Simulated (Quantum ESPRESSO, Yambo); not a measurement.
# Mg2Si (Fm-3m): a self-consistent loop beyond G0W0, cycle by cycle, part 2 of 2

How far does self-consistency move the gap of Mg2Si (Fm-3m)?

Quantum ESPRESSO 7.5 and Yambo 5.3.0; PBE and many-body steps on it, plane waves. Known limits of the many-body steps: not at the basis limit; coarse k mesh.

So far. Step 5 (evGW0, cycle 1): Against G0W0 in Yambo (4×4×4 mesh, 106 bands, screening to 122.5 eV, Godby-Needs plasmon pole), the gap moves by +0.030 eV. Step 6 (evGW0, cycle 2): Against the cycle before, the gap moves by +0.009 eV.

### Step 7. evGW, cycle 1

This step: evGW on PBE, plane waves, norm-conserving pseudopotentials.

The input, gw5.in:

```
HF_and_locXC
gw0
dyson
ppa
em1d
rim_cut
RandQpts= 1000000
RandGvec= 1 RL
EXXRLvcs= 76 Ry
VXCRLvcs= 304 Ry
Chimod= "HARTREE"
% BndsRnXp
 1 | 106 |
%
NGsBlkXp= 9 Ry
% LongDrXp
 1 | 1 | 1 |
%
% GbndRnge
 1 | 106 |
%
DysSolver= "n"
ExtendOut
PPAPntXp= 27.21138 eV
% QPkrange
 1 | 8 | 9 | 17 |
%
GfnQPdb= "E < ./gw2/ndb.QP"
XfnQPdb= "E < ./gw2/ndb.QP"
```

The run is started by

```
$ OMP_NUM_THREADS=1 mpirun -n 8 yambo -F gw5.in -J gw5 -C gw5 > gw5.log
```

The log of the run:

```text
 Yambo, version 5.3.0

 [02] CORE Variables Setup
 =========================

  [... cell, symmetries and grids as in the set-up ...]

  [02.05] Energies & Occupations
  ==============================

  [X] === General ===
  [X] Electronic Temperature                        :  0.000000  0.000000 [eV K]
  [X] Bosonic    Temperature                        :  0.000000  0.000000 [eV K]
  [X] Finite Temperature mode                       : no
  [X] El. density                                   :  0.37493E+24 [cm-3]
[...]
Sx RL components                                 :   4957

   QP @ state[ 1 ] K range                          :   1   8
   QP @ state[ 1 ] b range                          :   9  17
   GF energies kind                                 : Perdew, Burke & Ernzerhof(X)+Perdew, Burke & Ernzerhof(C)+ E < ./gw2/ndb.QP + @E Fit
   GF WF`s kind                                     : Perdew, Burke & Ernzerhof(X)+Perdew, Burke & Ernzerhof(C)
   Xs energies kind                                 : Perdew, Burke & Ernzerhof(X)+Perdew, Burke & Ernzerhof(C)
   Xs WF`s kind                                     : Perdew, Burke & Ernzerhof(X)+Perdew, Burke & Ernzerhof(C)

 [15] Game Over & Game summary
```

This step gave:

```yaml
quasiparticle_gap_on_the_mesh: 0.6847 eV
gap_of_the_density_functional_on_the_mesh: 0.2027 eV
k_of_the_valence_top: 0, 0, 0
k_of_the_conduction_bottom: 0, -0.5, -0.5
least_direct_quasiparticle_gap_on_the_computed_points: 2.470 eV
```

Against G0W0 in Yambo (4×4×4 mesh, 106 bands, screening to 122.5 eV, Godby-Needs plasmon pole), the gap moves by +0.077 eV.

The program's own table gives 0.766 eV, which is too large where the input levels are shifted: this version takes Σc at the unshifted level E₀, yet steps from the shifted one. The value above is the Newton step from E₀, E₀ + Z(Σc + Σx − Vxc), rebuilt from the printed columns.

### Step 8. evGW, cycle 2

gw6.in, as its differences from gw5.in of step 7:

```diff
@@ -27,3 +27,3 @@
 %
-GfnQPdb= "E < ./gw2/ndb.QP"
-XfnQPdb= "E < ./gw2/ndb.QP"
+GfnQPdb= "E < ./gw5_fix/ndb.QP"
+XfnQPdb= "E < ./gw5_fix/ndb.QP"
```

The run is started by

```
$ OMP_NUM_THREADS=1 mpirun -n 8 yambo -F gw6.in -J gw6 -C gw6 > gw6.log
```

The log of the run:

```text
 Yambo, version 5.3.0

 [02] CORE Variables Setup
 =========================

  [... cell, symmetries and grids as in the set-up ...]

  [02.05] Energies & Occupations
  ==============================

  [X] === General ===
  [X] Electronic Temperature                        :  0.000000  0.000000 [eV K]
  [X] Bosonic    Temperature                        :  0.000000  0.000000 [eV K]
  [X] Finite Temperature mode                       : no
  [X] El. density                                   :  0.37493E+24 [cm-3]
[...]
Sx RL components                                 :   4957

   QP @ state[ 1 ] K range                          :   1   8
   QP @ state[ 1 ] b range                          :   9  17
   GF energies kind                                 : Perdew, Burke & Ernzerhof(X)+Perdew, Burke & Ernzerhof(C)+ E < ./gw2/ndb.QP + @E Fit+ E < ./gw5_fix/
   GF WF`s kind                                     : Perdew, Burke & Ernzerhof(X)+Perdew, Burke & Ernzerhof(C)
   Xs energies kind                                 : Perdew, Burke & Ernzerhof(X)+Perdew, Burke & Ernzerhof(C)
   Xs WF`s kind                                     : Perdew, Burke & Ernzerhof(X)+Perdew, Burke & Ernzerhof(C)

 [15] Game Over & Game summary
```

Numbers from this step:

- quasiparticle gap on the mesh: 0.7095 eV
- gap of the density functional on the mesh: 0.2027 eV
- k of the valence top: 0, 0, 0
- k of the conduction bottom: 0, -0.5, -0.5
- least direct quasiparticle gap on the computed points: 2.497 eV

Against the cycle before, the gap moves by +0.025 eV.

The program's own table gives 0.805 eV, which is too large where the input levels are shifted: this version takes Σc at the unshifted level E₀, yet steps from the shifted one. The value above is the Newton step from E₀, E₀ + Z(Σc + Σx − Vxc), rebuilt from the printed columns.

### Step 9. evGW, cycle 3

gw7.in, as its differences from gw6.in of step 8:

```diff
@@ -27,3 +27,3 @@
 %
-GfnQPdb= "E < ./gw5_fix/ndb.QP"
-XfnQPdb= "E < ./gw5_fix/ndb.QP"
+GfnQPdb= "E < ./gw6_fix/ndb.QP"
+XfnQPdb= "E < ./gw6_fix/ndb.QP"
```

The run is started by

```
$ OMP_NUM_THREADS=1 mpirun -n 8 yambo -F gw7.in -J gw7 -C gw7 > gw7.log
```

The log of the run:

```text
 Yambo, version 5.3.0

 [02] CORE Variables Setup
 =========================

  [... cell, symmetries and grids as in the set-up ...]

  [02.05] Energies & Occupations
  ==============================

  [X] === General ===
  [X] Electronic Temperature                        :  0.000000  0.000000 [eV K]
  [X] Bosonic    Temperature                        :  0.000000  0.000000 [eV K]
  [X] Finite Temperature mode                       : no
  [X] El. density                                   :  0.37493E+24 [cm-3]
[...]
Sx RL components                                 :   4957

   QP @ state[ 1 ] K range                          :   1   8
   QP @ state[ 1 ] b range                          :   9  17
   GF energies kind                                 : Perdew, Burke & Ernzerhof(X)+Perdew, Burke & Ernzerhof(C)+ E < ./gw2/ndb.QP + @E Fit+ E < ./gw5_fix/
   GF WF`s kind                                     : Perdew, Burke & Ernzerhof(X)+Perdew, Burke & Ernzerhof(C)
   Xs energies kind                                 : Perdew, Burke & Ernzerhof(X)+Perdew, Burke & Ernzerhof(C)
   Xs WF`s kind                                     : Perdew, Burke & Ernzerhof(X)+Perdew, Burke & Ernzerhof(C)

 [15] Game Over & Game summary
```

Numbers from this step:

- quasiparticle gap on the mesh: 0.7151 eV
- gap of the density functional on the mesh: 0.2027 eV
- k of the valence top: 0, 0, 0
- k of the conduction bottom: 0, -0.5, -0.5
- least direct quasiparticle gap on the computed points: 2.503 eV

Against the cycle before, the gap moves by +0.006 eV.

The program's own table gives 0.815 eV, which is too large where the input levels are shifted: this version takes Σc at the unshifted level E₀, yet steps from the shifted one. The value above is the Newton step from E₀, E₀ + Z(Σc + Σx − Vxc), rebuilt from the printed columns.

### Step 10. The runs together

| run | mesh | bands | screening cutoff (eV) | DFT gap (eV) | gap on the mesh (eV) | direct (eV) |
| --- | --- | --- | --- | --- | --- | --- |
| G0W0 | 4×4×4 | 106 | 122.5 | 0.203 | 0.608 | 2.354 |
| evGW0, cycle 1 | 4×4×4 | 106 | 122.5 | 0.203 | 0.638 | 2.411 |
| evGW0, cycle 2 | 4×4×4 | 106 | 122.5 | 0.203 | 0.647 | 2.417 |
| evGW, cycle 1 | 4×4×4 | 106 | 122.5 | 0.203 | 0.685 | 2.470 |
| evGW, cycle 2 | 4×4×4 | 106 | 122.5 | 0.203 | 0.709 | 2.497 |
| evGW, cycle 3 | 4×4×4 | 106 | 122.5 | 0.203 | 0.715 | 2.503 |

### Step 11. Results

| Item | Value |
| --- | --- |
| G0W0 | 0.608 eV |
| evGW0, cycle 1 | 0.638 eV |
| evGW0, cycle 2 | 0.647 eV |
| evGW, cycle 1 | 0.685 eV |
| evGW, cycle 2 | 0.709 eV |
| evGW, cycle 3 | 0.715 eV |
| known limits | not at the basis limit; coarse k mesh |

In words: evGW0 ends at 0.65 eV, +0.04 eV from G0W0, after 2 cycles; the last moved the gap by 0.009 eV. evGW ends at 0.72 eV, +0.11 eV from G0W0, after 3 cycles; the last moved the gap by 0.006 eV. Bands and cutoff are finite, so the gap is not at the basis limit. The miss can reach some tenths of an eV and take either sign; the mesh is an error of its own. The 4×4×4 mesh is coarse for this cell, which bears on the long-range parts of exchange and screening.

[Paths, hosts, dates, memory and timing lines, banners, echoed tables and standing remarks are left out of the program output.]

[Logs are printed without paths, hosts, clocks, repeated set-up lines and the standing remarks that a program may print on its own settings, such as how far it seeks lower states.]

[Runs of the session that timed out or met a known fault of the program may be left out.]

[Hosts, paths, dates, database ids (printed as entryN), source tags and the programs' standing remarks are cut or masked in the printed files.]
